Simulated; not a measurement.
# Ag_Si in SiC (F-43m), charge −1

Aim: the structure, spin and electronic states of Ag_Si in SiC (F-43m) with charge −1. The model is a cell of 54 host atoms with 1 Si taken out and 1 Ag put in.

Method: plane-wave PAW DFT, r2SCAN; relaxation and single points of a defect supercell at fixed charge in a uniform background.

### Step 1. The starting structure

The cell holds 54 atoms: 26 Si, 27 C and 1 Ag. Its edges and angles: a = 9.242 Å, b = 9.242 Å, c = 9.242 Å, α = 60.0°, β = 60.0°, γ = 60.0°. It derives from SiC (space group F-43m). Nearest the centre at fractional (0.333, 0.667, 0.667): Ag35 at 0.00 Å, C30 at 1.89 Å, C34 at 1.89 Å, C36 at 1.89 Å, C18 at 1.89 Å, Si25 at 3.08 Å, Si23 at 3.08 Å, Si13 at 3.08 Å. The cell carries charge −1.

Screening for the image-charge correction: ε∞ = 7.06, ε0 = 10.43, computed on the host (DFPT, PBEsol, on the r2SCAN cell), and a cell off the functional's own equilibrium shifts the ionic part.

The cell's shortest repeat is 9.2 Å.

### Step 2. Geometry, r2SCAN

Each atom starts 0.05 Å or so off its site in a random direction: a symmetric start keeps its symmetry, and would miss off-centre moves and Jahn–Teller distortions. Forces are taken on a 2×2×2 shifted mesh. The cell holds 1 electron more than the neutral one, with a uniform background that keeps it neutral on the whole.

Input file qm1.relax/input.yaml:

```yaml
crystal:
  lattice:
    - [0.0, 6.53488873, 6.53488873]
    - [6.53488873, 0.0, 6.53488873]
    - [6.53488873, 6.53488873, 0.0]
  atoms:
    - { symbol: Si, position: [0.0, 0.0, 0.0] }
    - { symbol: C, position: [0.08333333, 0.08333333, 0.08333333] }
    - { symbol: Si, position: [0.0, 0.0, 0.33333333] }
    - { symbol: C, position: [0.08333333, 0.08333333, 0.41666667] }
    - { symbol: Si, position: [0.0, 0.0, 0.66666667] }
    - { symbol: C, position: [0.08333333, 0.08333333, 0.75] }
    - { symbol: Si, position: [0.0, 0.33333333, 0.0] }
    - { symbol: C, position: [0.08333333, 0.41666667, 0.08333333] }
    - { symbol: Si, position: [0.0, 0.33333333, 0.33333333] }
    - { symbol: C, position: [0.08333333, 0.41666667, 0.41666667] }
    - { symbol: Si, position: [0.0, 0.33333333, 0.66666667] }
    - { symbol: C, position: [0.08333333, 0.41666667, 0.75] }
    - { symbol: Si, position: [0.0, 0.66666667, 0.0] }
    - { symbol: C, position: [0.08333333, 0.75, 0.08333333] }
    - { symbol: Si, position: [0.0, 0.66666667, 0.33333333] }
    - { symbol: C, position: [0.08333333, 0.75, 0.41666667] }
    - { symbol: Si, position: [0.0, 0.66666667, 0.66666667] }
    - { symbol: C, position: [0.08333333, 0.75, 0.75] }
    - { symbol: Si, position: [0.33333333, 0.0, 0.0] }
    - { symbol: C, position: [0.41666667, 0.08333333, 0.08333333] }
    - { symbol: Si, position: [0.33333333, 0.0, 0.33333333] }
    - { symbol: C, position: [0.41666667, 0.08333333, 0.41666667] }
    - { symbol: Si, position: [0.33333333, 0.0, 0.66666667] }
    - { symbol: C, position: [0.41666667, 0.08333333, 0.75] }
    - { symbol: Si, position: [0.33333333, 0.33333333, 0.0] }
    - { symbol: C, position: [0.41666667, 0.41666667, 0.08333333] }
    - { symbol: Si, position: [0.33333333, 0.33333333, 0.33333333] }
    - { symbol: C, position: [0.41666667, 0.41666667, 0.41666667] }
    - { symbol: Si, position: [0.33333333, 0.33333333, 0.66666667] }
    - { symbol: C, position: [0.41666667, 0.41666667, 0.75] }
    - { symbol: Si, position: [0.33333333, 0.66666667, 0.0] }
    - { symbol: C, position: [0.41666667, 0.75, 0.08333333] }
    - { symbol: Si, position: [0.33333333, 0.66666667, 0.33333333] }
    - { symbol: C, position: [0.41666667, 0.75, 0.41666667] }
    - { symbol: Ag, position: [0.33333333, 0.66666667, 0.66666667] }
    - { symbol: C, position: [0.41666667, 0.75, 0.75] }
    - { symbol: Si, position: [0.66666667, 0.0, 0.0] }
    - { symbol: C, position: [0.75, 0.08333333, 0.08333333] }
    - { symbol: Si, position: [0.66666667, 0.0, 0.33333333] }
    - { symbol: C, position: [0.75, 0.08333333, 0.41666667] }
    - { symbol: Si, position: [0.66666667, 0.0, 0.66666667] }
    - { symbol: C, position: [0.75, 0.08333333, 0.75] }
    - { symbol: Si, position: [0.66666667, 0.33333333, 0.0] }
    - { symbol: C, position: [0.75, 0.41666667, 0.08333333] }
    - { symbol: Si, position: [0.66666667, 0.33333333, 0.33333333] }
    - { symbol: C, position: [0.75, 0.41666667, 0.41666667] }
    - { symbol: Si, position: [0.66666667, 0.33333333, 0.66666667] }
    - { symbol: C, position: [0.75, 0.41666667, 0.75] }
    - { symbol: Si, position: [0.66666667, 0.66666667, 0.0] }
    - { symbol: C, position: [0.75, 0.75, 0.08333333] }
    - { symbol: Si, position: [0.66666667, 0.66666667, 0.33333333] }
    - { symbol: C, position: [0.75, 0.75, 0.41666667] }
    - { symbol: Si, position: [0.66666667, 0.66666667, 0.66666667] }
    - { symbol: C, position: [0.75, 0.75, 0.75] }
  host:
    repeats: [3, 3, 3]
    atoms:
      - { symbol: Si, position: [0.0, 0.0, 0.0] }
      - { symbol: C, position: [0.25, 0.25, 0.25] }
total_charge: -1
basis:
  ecutwfc: 500
  xc_grid: 2
hamiltonian:
  xc: r2scan
  pseudopotentials: { kind: paw, paw: { folder: soft_1 } }
kpoints:
  mp_grid: { grid: [2, 2, 2], shift: [0.5, 0.5, 0.5] }
scf:
  occupations: { method: fixed }
  max_iter: 60
output:
  forces: true
  charged_corrections:
    epsilon: 7.06
    static_epsilon: 10.43
    defect_position: [0.333333, 0.666667, 0.666667]
relax:
  f_tol: 0.02
  max_steps: 80
  random_displacement: { amplitude: 0.05, seed: 1652 }
checkpoint:
  write: "../qm1.relax.run"
  compress: false
  write_wavefunctions: true
  write_every: 100000
```

On the command line:

```
$ dft run input.yaml --threads 4 --pin off --max-ram 7536MiB --backend cpu --events-out ev --progress --plain --runs-dir out
```

Numbers of over 12 decimals in the logs are rounded to 6 here.

The program printed:

```text
[... repeated set-up lines and file paths are left out, and long positions are rounded to six places ...]
Engine: dft, aarch64-unknown-linux-gnu
Pseudopotentials: kind: paw
Pseudopotential: Si, paw, valence charge 4, recommended cutoff 500 eV (meta_gga), soft_1/Si.paw
Pseudopotential: C, paw, valence charge 4, recommended cutoff 500 eV (meta_gga), soft_1/C.paw
Pseudopotential: Ag, paw, valence charge 19, recommended cutoff 500 eV (meta_gga), soft_1/Ag.paw
Functional definition: r2SCAN
  parameter k0 = 0.174
  parameter k1 = 0.065
  parameter a1 = 4.9479
  exchange = r2scan_x(k0 = k0, k1 = k1, a1 = a1)
  correlation = r2scan_c
Crystal: 54 atoms, lattice volume = 558.142 Å³
Basis set: ecut = 500 eV, 14163 PW (Γ), exchange–correlation on 144×144×144 points (8 copies of the dense FFT grid, shifted against one another)
Bands: 170, of which v1, the nominal top of the filled ones, is band 116 counted from 1 (115 counted from 0)
Symmetry: 1 space group operations
k-points: 4 of 8 (time reversal used)
Non-local potential: Si, projectors of the file, l = 0: 2, l = 1: 2, l = 2: 1
Non-local potential: C, projectors of the file, l = 0: 2, l = 1: 2, l = 2: 1
Non-local potential: Ag, projectors of the file, l = 0: 3, l = 1: 2, l = 2: 2, l = 3: 1
PAW form: soft (Blöchl's): semilocal exchange-correlation on the pseudo side does not see the compensation charge
PAW frozen core: Si, regenerated for the run's functional (the file was generated under x = pbe(κ = 0.804, μ = 0.219515), c = pbe(β = 0.066725))
PAW frozen core: C, regenerated for the run's functional (the file was generated under x = pbe(κ = 0.804, μ = 0.219515), c = pbe(β = 0.066725))
PAW frozen core: Ag, regenerated for the run's functional (the file was generated under x = pbe(κ = 0.804, μ = 0.219515), c = pbe(β = 0.066725))
PAW one-centre angular grid: Si, 302 points (default); XC on 160 Gauss nodes
PAW one-centre angular grid: C, 302 points (default); XC on 219 of its mesh's 2255 points in the sphere
PAW one-centre angular grid: Ag, 590 points (default); XC on 160 Gauss nodes
Initial density: superposition of atomic densities (chi_scale 0.1, normalization cell, long waves kept (reshape's long-wave potential 0.09 eV rms))
Initial wavefunctions: pseudopotential atomic-orbital guess
Functional: x = r2scan, c = r2scan; τ floored in thin density (d = 2e-4 eV/Å³)
SCF iter   1: F=—  HF=-31038.663168 eV  |F-HF|=—  |Δ(HF+E_count)|=         —  Δρ=1.36e-1  dr2=1.27e2  dr2_τ=1.42e1  ethr=3.10e-3  ⟨swp⟩=5.0  Hψ=2343  notcnv=0  defer=206
preconditioner: auto → Resta (q_TF=auto, 2.357 Å⁻¹)  ε∞=4.1  [insulator: Δε(μ)=0.022 eV  Ē_g=13.382 eV  n_scr=136 (ndim 8)  ℏωp=23.5 eV  f_vac=0.000  ε∞_Penn≈4.1]
SCF iter   2: F=—  HF=-31008.843996 eV  |F-HF|=—  |Δ(HF+E_count)|=    2.98e1  Δρ=5.31e-2  dr2=1.52e1  dr2_τ=1.69e0  ethr=3.10e-3  ⟨swp⟩=3.2  Hψ=1541  notcnv=0  defer=200
SCF iter   3: F=—  HF=-31009.328120 eV  |F-HF|=—  |Δ(HF+E_count)|=   4.84e-1  Δρ=2.95e-2  dr2=5.07e0  dr2_τ=3.17e-1  ethr=3.10e-3  ⟨swp⟩=3.0  Hψ=1201  notcnv=0  defer=206
SCF iter   4: F=—  HF=-31009.078626 eV  |F-HF|=—  |Δ(HF+E_count)|=   2.49e-1  Δρ=1.38e-2  dr2=9.53e-1  dr2_τ=6.12e-2  ethr=2.19e-3  ⟨swp⟩=2.8  Hψ=1185  notcnv=0  defer=206
SCF iter   5: F=—  HF=-31009.234180 eV  |F-HF|=—  |Δ(HF+E_count)|=   1.56e-1  Δρ=9.82e-3  dr2=8.56e-1  dr2_τ=5.37e-2  ethr=4.11e-4  ⟨swp⟩=3.5  Hψ=841  notcnv=0  defer=208
SCF iter   6: F=—  HF=-31009.137655 eV  |F-HF|=—  |Δ(HF+E_count)|=   9.65e-2  Δρ=3.49e-3  dr2=8.69e-2  dr2_τ=3.34e-3  ethr=3.69e-4  ⟨swp⟩=3.0  Hψ=785  notcnv=0  defer=208
SCF iter   7: F=—  HF=-31009.137768 eV  |F-HF|=—  |Δ(HF+E_count)|=   1.13e-4  Δρ=2.98e-3  dr2=7.46e-2  dr2_τ=3.54e-3  ethr=3.75e-5  ⟨swp⟩=2.5  Hψ=774  notcnv=0  defer=208
SCF iter   8: F=—  HF=-31009.134806 eV  |F-HF|=—  |Δ(HF+E_count)|=   2.96e-3  Δρ=1.70e-3  dr2=2.32e-2  dr2_τ=4.98e-4  ethr=3.21e-5  ⟨swp⟩=2.0  Hψ=493  notcnv=0  defer=208
SCF iter   9: F=—  HF=-31009.134677 eV  |F-HF|=—  |Δ(HF+E_count)|=   1.29e-4  Δρ=9.52e-4  dr2=7.46e-3  dr2_τ=4.78e-4  ethr=9.99e-6  ⟨swp⟩=2.0  Hψ=562  notcnv=0  defer=208
SCF iter  10: F=—  HF=-31009.134259 eV  |F-HF|=—  |Δ(HF+E_count)|=   4.18e-4  Δρ=6.41e-4  dr2=3.39e-3  dr2_τ=5.08e-5  ethr=3.22e-6  ⟨swp⟩=1.0  Hψ=489  notcnv=0  defer=191
SCF iter  11: F=—  HF=-31009.134464 eV  |F-HF|=—  |Δ(HF+E_count)|=   2.04e-4  Δρ=1.06e-3  dr2=9.64e-3  dr2_τ=3.82e-4  ethr=1.46e-6  ⟨swp⟩=1.2  Hψ=490  notcnv=0  defer=196  recentre
SCF iter  12: F=—  HF=-31009.134240 eV  |F-HF|=—  |Δ(HF+E_count)|=   2.24e-4  Δρ=1.86e-4  dr2=2.79e-4  dr2_τ=3.26e-6  ethr=1.46e-6  ⟨swp⟩=1.0  Hψ=489  notcnv=0  defer=193
SCF iter  13: F=—  HF=-31009.134243 eV  |F-HF|=—  |Δ(HF+E_count)|=   2.81e-6  Δρ=7.63e-5  dr2=4.90e-5  dr2_τ=1.28e-6  ethr=1.20e-7  ⟨swp⟩=1.8  Hψ=503  notcnv=0  defer=200
SCF iter  14: F=-31009.134240 eV  HF=-31009.134241 eV  |F-HF|=4.22e-7  |Δ(HF+E_count)|=   1.99e-6  Δρ=1.22e-5  dr2=9.83e-7  dr2_τ=6.21e-8  ethr=4.31e-9  ⟨swp⟩=4.0  Hψ=2099  notcnv=0
SCF 1 converged in 14 iterations: F = -31009.134240 eV  dr2 = 9.83e-7
  greatest PAW one-centre occupation: 1.005 electrons in one spin orbital (limit 2), on the Ag atom at site 34 (counted from 0), in its partial waves of l = 0
relax step   1: F+E_penalty+E_count = -31009.13424015 eV  Δ(F+E_penalty+E_count) = +0.000e0 eV  max|allowed force component| = 5.569e0 eV/Å  Δτ_max = 0.0000 Å  (14 SCF iters, dr2 threshold 1.00e-5 eV, accepted)
[... the SCF cycles and remarks between the steps are left out from here to the last step ...]
relax step   2: F+E_penalty+E_count = -31012.42606386 eV  Δ(F+E_penalty+E_count) = -3.292e0 eV  max|allowed force component| = 2.342e0 eV/Å  Δτ_max = 0.1608 Å  (8 SCF iters, dr2 threshold 1.00e-4 eV, accepted)
relax step   3: F+E_penalty+E_count = -31013.17557916 eV  Δ(F+E_penalty+E_count) = -7.495e-1 eV  max|allowed force component| = 4.639e-1 eV/Å  Δτ_max = 0.1058 Å  (9 SCF iters, dr2 threshold 1.00e-4 eV, accepted)
relax step   4: F+E_penalty+E_count = -31013.17601042 eV  Δ(F+E_penalty+E_count) = -4.313e-4 eV  max|allowed force component| = 3.920e-1 eV/Å  Δτ_max = 0.0605 Å  (12 SCF iters, dr2 threshold 1.35e-5 eV, accepted)
relax step   5: F+E_penalty+E_count = -31013.20779579 eV  Δ(F+E_penalty+E_count) = -3.179e-2 eV  max|allowed force component| = 3.028e-2 eV/Å  Δτ_max = 0.0229 Å  (8 SCF iters, dr2 threshold 9.61e-6 eV, accepted)
relax step   6: F+E_penalty+E_count = -31013.20809227 eV  Δ(F+E_penalty+E_count) = -2.965e-4 eV  max|allowed force component| = 1.820e-2 eV/Å  Δτ_max = 0.0022 Å  (8 SCF iters, accepted)
relax step   7: F+E_penalty+E_count = -31013.20817611 eV  Δ(F+E_penalty+E_count) = -8.384e-5 eV  max|allowed force component| = 7.474e-3 eV/Å  Δτ_max = 0.0017 Å  (8 SCF iters, accepted)
SCF iter   1: F=—  HF=-31013.208478 eV  |F-HF|=—  |Δ(HF+E_count)|=         —  Δρ=2.87e-4  dr2=8.05e-4  dr2_τ=6.67e-5  ethr=3.47e-6  ⟨swp⟩=4.0  Hψ=892  notcnv=0  defer=208
SCF iter   2: F=—  HF=-31013.208655 eV  |F-HF|=—  |Δ(HF+E_count)|=   1.78e-4  Δρ=6.28e-4  dr2=4.42e-3  dr2_τ=2.10e-4  ethr=3.47e-7  ⟨swp⟩=2.5  Hψ=982  notcnv=0  defer=191
SCF iter   3: F=—  HF=-31013.208433 eV  |F-HF|=—  |Δ(HF+E_count)|=   2.22e-4  Δρ=8.87e-5  dr2=7.70e-5  dr2_τ=4.81e-6  ethr=3.47e-7  ⟨swp⟩=2.2  Hψ=729  notcnv=0  defer=191
SCF iter   4: F=—  HF=-31013.208197 eV  |F-HF|=—  |Δ(HF+E_count)|=   2.36e-4  Δρ=2.95e-5  dr2=5.22e-6  dr2_τ=3.94e-7  ethr=3.32e-8  ⟨swp⟩=2.0  Hψ=690  notcnv=0  defer=191
SCF iter   5: F=—  HF=-31013.208197 eV  |F-HF|=—  |Δ(HF+E_count)|=   2.53e-7  Δρ=2.09e-5  dr2=4.50e-6  dr2_τ=3.08e-7  ethr=2.25e-9  ⟨swp⟩=2.0  Hψ=855  notcnv=0  defer=191
SCF iter   6: F=—  HF=-31013.208197 eV  |F-HF|=—  |Δ(HF+E_count)|=   3.00e-7  Δρ=6.97e-6  dr2=3.80e-7  dr2_τ=1.56e-8  ethr=1.94e-9  ⟨swp⟩=2.0  Hψ=496  notcnv=0  defer=191
SCF iter   7: F=—  HF=-31013.208197 eV  |F-HF|=—  |Δ(HF+E_count)|=   1.31e-8  Δρ=3.47e-6  dr2=1.01e-7  dr2_τ=3.92e-9  ethr=4.31e-11  ⟨swp⟩=5.0  Hψ=2071  notcnv=0
SCF iter   8: F=-31013.208197 eV  HF=-31013.208197 eV  |F-HF|=9.82e-10  |Δ(HF+E_count)|=  6.26e-10  Δρ=7.33e-7  dr2=3.23e-9  dr2_τ=1.46e-10  ethr=4.31e-11  ⟨swp⟩=4.0  Hψ=1599  notcnv=0
SCF 8 converged in 8 iterations: F = -31013.208197 eV  dr2 = 3.23e-9
relax step   8: F+E_penalty+E_count = -31013.20819674 eV  Δ(F+E_penalty+E_count) = -2.064e-5 eV  max|allowed force component| = 3.362e-3 eV/Å  Δτ_max = 0.0010 Å  (8 SCF iters, accepted)
NSCF: frozen V_eff on 4 k-points
the band table was solved once a step of the walk had ended and its energy, with any forces and stress, was formed, with the checks that follow a solve (3918 applications of the Hamiltonian). They found nothing against the state; [...]
iter 1 solved again at ethr=1.37e-12 eV; its pass at ethr=3.10e-3 eV (dr2=3.18e-9 eV) is discarded
SCF iter   1: F=—  HF=-31013.208197 eV  |F-HF|=—  |Δ(HF+E_count)|=         —  Δρ=7.33e-7  dr2=3.21e-9  dr2_τ=1.46e-10  ethr=1.37e-12  ⟨swp⟩=2.0  Hψ=2274  notcnv=0
SCF iter   2: F=-31013.208197 eV  HF=-31013.208197 eV  |F-HF|=8.12e-9  |Δ(HF+E_count)|=  9.28e-10  Δρ=1.05e-6  dr2=1.09e-8  dr2_τ=5.01e-10  ethr=1.37e-12  ⟨swp⟩=3.0  Hψ=1419  notcnv=0
SCF 9 converged in 2 iterations: F = -31013.208197 eV  dr2 = 1.09e-8
NSCF: frozen V_eff on 4 k-points
the band table was solved once a step of the walk had ended and its energy, with any forces and stress, was formed, with the checks that follow a solve (2507 applications of the Hamiltonian). They found nothing against the state; [...]
SCF converged after 2 iterations
Free energy (F): -31013.208197 eV
Harris-Foulkes:  -31013.208197 eV  (|F-HF|=8.12e-9)
Internal energy: -31013.208197 eV  (E = F + TS)
E sigma→0 (E₀):  -31013.208197 eV
Fermi energy:    10.926503 eV
--- Per-component energies (eV) ---
  E_band       = 350.611436
  E_kinetic    = 4062.255859
  E_local      = -6511.877928  (includes V_loc(G=0)·N_el)
  E_nonlocal   = 1205.973613
  E_hartree    = 2785.767458
  E_xc         = -2850.184981
  E_vxc        = -3371.116366  (∫ρ·V_xc dr)
  E_paw        = -20196.245227  (= ΣΔE_a)
  E_vpaw       = -769.480923  (= ΣTr[D̂ρ^β])
  E_aug_tail   = 0.000531  (compensation charges beyond the density's cutoff)
  E_vtau       = 163.321350  (kinetic-family band-sum trace: ∫τ·v_τ [+ j·A + Jᵃ·Aᵃ] dr)
  E_ewald      = -9505.732060
  E_core_change = -3.165461  (= ΣΔE_core)
  E_smearing   = -0.000000  (= −TS)
  E_closure    = -0.000000  (closes the sum)
  E_deformation_potential = -18.312520  (in the stress; not in F)
  Σ components = -31013.208197   (vs F -31013.208197, Δ=0.00e0)
--- Forces (eV/Å), atoms counted from 1 ---
  atom   1  Si    -0.00029494     0.00021619    -0.00013364
  atom   2  C     -0.00044565     0.00020092     0.00014680
  [... 2 atoms left out ...]
  atom   5  Si     0.00009244    -0.00053404     0.00071931
  [... 7 atoms left out ...]
  atom  13  Si     0.00025457     0.00063834    -0.00083729
  [... 4 atoms left out ...]
  atom  18  C     -0.00244952     0.00083364    -0.00065040
  [... 4 atoms left out ...]
  atom  23  Si    -0.00032047    -0.00177694    -0.00019704
  [... 6 atoms left out ...]
  atom  30  C      0.00207699     0.00335731    -0.00122460
  atom  31  Si    -0.00034584    -0.00047212    -0.00055801
  [... 2 atoms left out ...]
  atom  34  C      0.00149450     0.00037043    -0.00062973
  atom  35  Ag     0.00119959    -0.00332937     0.00158547
  atom  36  C     -0.00157648     0.00298751    -0.00064723
  [... 16 atoms left out ...]
  atom  53  Si    -0.00004862    -0.00063304    -0.00039013
  [... 1 atom left out ...]
  max |Σ_I F_I| component: 3.70e-3 eV/Å
--- Charged-cell corrections in eV (Makov–Payne, q = -1.000 e, ε = 10.430) ---
  F (periodic)     = -31013.208197  (uncorrected; the corrections below are reported, never added to it)
  E_corr1          = +0.242156  (monopole, q²α_M/2εL)
  F Makov-Payne    = -31012.966041  (F + E_corr1; no measured alignment; for a localised charge, not one spread in a band: unchecked)
  no potential alignment in this run, which stands beside a crystal: run the host's input off dft write-host-input, and read the two finished runs by dft place-levels (neither reads a slab, a wire or a sheet, whose cell leaves a vacuum)
--- Band table (eV) ---
  k-point 0: bands = ["-84.2919", "-46.9353", "-46.9080", "-46.7925", [... 162 left out ...] "18.6157", "18.6344", "18.6472", "18.7329"]
  k-point 1: bands = ["-84.2919", "-46.9353", "-46.9080", "-46.7925", [... 162 left out ...] "18.3185", "18.3218", "18.4944", "18.5188"]
  [... further k-points left out ...]
--- Relaxed structure (8 steps of the walk, 8 accepted, 0 SCFs on fresh bases) ---
  F+E_penalty+E_count = -31013.20819674 eV   max|allowed force component| = 3.362e-3 eV/Å
  atoms:
    - { symbol: Si, position: [-0.000118, 0.000710, 0.000395] }
    - { symbol: C, position: [0.083438, 0.084423, 0.083516] }
    [... 2 atoms left out ...]
    - { symbol: Si, position: [-0.000975, 0.002333, 0.667418] }
    [... 7 atoms left out ...]
    - { symbol: Si, position: [-0.000203, 0.669095, 6.672818683567394e-5] }
    [... 4 atoms left out ...]
    - { symbol: C, position: [0.052937, 0.763702, 0.759471] }
    [... 4 atoms left out ...]
    - { symbol: Si, position: [0.333534, -0.001375, 0.669951] }
    [... 6 atoms left out ...]
    - { symbol: C, position: [0.429699, 0.386402, 0.757060] }
    - { symbol: Si, position: [0.333678, 0.668926, 0.000215] }
    [... 2 atoms left out ...]
    - { symbol: C, position: [0.426053, 0.757515, 0.385533] }
    - { symbol: Ag, position: [0.333998, 0.667193, 0.666215] }
    - { symbol: C, position: [0.423489, 0.760252, 0.763715] }
    [... 16 atoms left out ...]
    - { symbol: Si, position: [0.663330, 0.668482, 0.669899] }
    [... 1 atom left out ...]
```

It took 3.2 min on 4 threads of Arm Neoverse V2, shared host; peak memory 2.9 GiB.

Relaxation path:

| step | energy less that of the first step (eV) | largest force component (eV/Å) |
| --- | --- | --- |
| 1 | 0.0000 | 5.5694 |
| 2 | -3.2918 | 2.3425 |
| 3 | -4.0413 | 0.4639 |
| 4 | -4.0418 | 0.3920 |
| 5 | -4.0736 | 0.0303 |
| 6 | -4.0739 | 0.0182 |
| 7 | -4.0739 | 0.0075 |
| 8 | -4.0740 | 0.0034 |

The atoms that moved most (Å, from the sites as typed, ahead of the random displacement, the mean shift of all atoms taken out):

| atom | dx | dy | dz | length |
| --- | --- | --- | --- | --- |
| C34 | -0.160 | -0.143 | 0.107 | 0.240 |
| C30 | -0.157 | 0.130 | -0.116 | 0.235 |
| C18 | 0.146 | -0.138 | -0.113 | 0.230 |
| C36 | 0.151 | 0.133 | 0.108 | 0.229 |
| Si53 | 0.028 | -0.002 | -0.014 | 0.031 |
| Si23 | 0.007 | 0.022 | -0.011 | 0.025 |
| Si33 | -0.020 | -0.013 | -0.005 | 0.024 |
| Si31 | 0.011 | 0.003 | 0.013 | 0.017 |

The largest force component ends at 0.0034 eV/Å, within the tolerance of 0.02 eV/Å. The energy fell by 4.07 eV, counted from the randomly displaced start.

Neighbours of Ag35 at the end:

| atom | distance (Å) |
| --- | --- |
| C36 | 2.114 |
| C34 | 2.118 |
| C30 | 2.119 |
| C18 | 2.121 |
| Si53 | 3.067 |
| Si21 | 3.073 |
| Si25 | 3.076 |
| Si51 | 3.078 |
| Si23 | 3.078 |
| Si17 | 3.083 |
| Si13 | 3.087 |
| Si29 | 3.089 |
| Si47 | 3.091 |
| Si31 | 3.093 |
| Si5 | 3.097 |
| Si33 | 3.101 |

(Part 1 of 2 ends here.)

[Logs are printed without paths, hosts, clocks, repeated set-up lines and the standing remarks that a program may print on its own settings, such as how far it seeks lower states.]

[Hosts, paths, dates, database ids (printed as entryN), source tags and the programs' standing remarks are cut or masked in the printed files.]

[A defect's name tells the site on which it was built; relaxed atoms can leave that site.]

[For some hosts the program warned that the k-mesh of the response run may be too coarse for force constants and the static dielectric constant; such warnings are not shown here.]
